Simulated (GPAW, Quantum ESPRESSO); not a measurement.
Consider GeSe (Fm-3m).

```xyz
2
Lattice="0.0000 2.8085 2.8085 2.8085 0.0000 2.8085 2.8085 2.8085 0.0000" Properties=species:S:1:pos:R:3 pbc="T T T"
Se    2.8085    2.8085    2.8085
Ge    0.0000    0.0000    0.0000
```

Absorber: atom 2, with 6 Se at 2.81 Å (octahedral, site symmetry m-3m). Method: Quantum ESPRESSO XSpectra, LDA, excited-electron core hole (neutral cell), 8-atom cell with 5.6 Å between holes, 4×4×4 k points, dipole transitions, Lorentzian half width 0.98 eV up to 4 eV, rising linearly to 1.75 eV at 25 eV (not a setting of the program: the run's 0.4 eV curve was folded afterwards with a further Lorentzian).

Q: Where do the maxima of the Ge K edge fall?

Main maxima up to 30 eV above the zero (height): 1.6 eV (2.12), 3.3 eV (1.98), 11.9 eV (0.89) and 17.8 eV (0.90). A K edge sees empty p states on the absorber. 

The Ge K spectrum (energy from the energy zero of the input (xe0, at the border of filled and empty states); intensity scaled to a mean of 1 over the first 20 eV; folded afterwards to Lorentzian half width 0.98 eV up to 4 eV, rising linearly to 1.75 eV at 25 eV; the points at xe0, where the cut of filled states can leave a spike, are interpolated):

```tsv
E (eV)	intensity
-2.0	0.28
-1.0	0.52
0.0	1.05
1.0	1.82
2.0	2.02
3.0	1.92
4.0	1.75
5.0	1.13
6.0	0.72
7.0	0.60
8.0	0.54
9.0	0.54
10.0	0.68
11.0	0.81
12.0	0.89
13.0	0.76
14.0	0.73
15.0	0.74
16.0	0.76
17.0	0.86
18.0	0.89
19.0	0.85
20.0	0.78
21.0	0.76
22.0	0.76
23.0	0.76
24.0	0.77
25.0	0.77
26.0	0.77
27.0	0.76
28.0	0.72
29.0	0.73
30.0	0.80
31.0	0.86
32.0	0.86
```

The unit cell's mesh shows no gap over 0.35 eV. That is right for a metallic compound; for a small-gap or correlated insulator it would be the fault of the functional or of the assumed magnetic order, and the hole would be screened too well. The holes are only 5.6 Å apart, so the shape is probably not converged with cell size; no larger cell was run here. The structure is a computed Materials Project entry and may be a hypothetical form.

What the underlying runs cost (LDA, GeSe, cutoff 40 Ry), all on 4 MPI ranks of Arm Neoverse V2, shared host:

| program | run | atoms | k-mesh | core hole | wall time |
| --- | --- | --- | --- | --- | --- |
| Quantum ESPRESSO's pw.x | SCF | 2 | 8×8×8 | – | 1.5 s |
| Quantum ESPRESSO's pw.x | SCF | 8 | 5×5×5 | XCH | 7 s |
| Quantum ESPRESSO's xspectra.x | absorption spectrum | 8 | 4×4×4 | XCH | 16 s |

Each time is that of one step. Some steps read the files of earlier runs, which need not all be listed here.

[Banner, clock and machine lines of the logs are left out without a mark of their own.]

[Logs are printed without paths, hosts, clocks, repeated set-up lines and the standing remarks that a program may print on its own settings, such as how far it seeks lower states.]

[Hosts, paths, dates, database ids (printed as entryN), source tags and the programs' standing remarks are cut or masked in the printed files.]

[Lists of maxima count a maximum above −3 eV only where it reaches 4 % of the highest in the window and stands out from its surroundings by 2 % of it (1.5 % where it reaches 55 %); shoulders and weaker maxima are passed over, and of the rest the first, up to two pre-edge ones and the few strongest are named.]

[This study's Quantum ESPRESSO runs used version 7.5.]
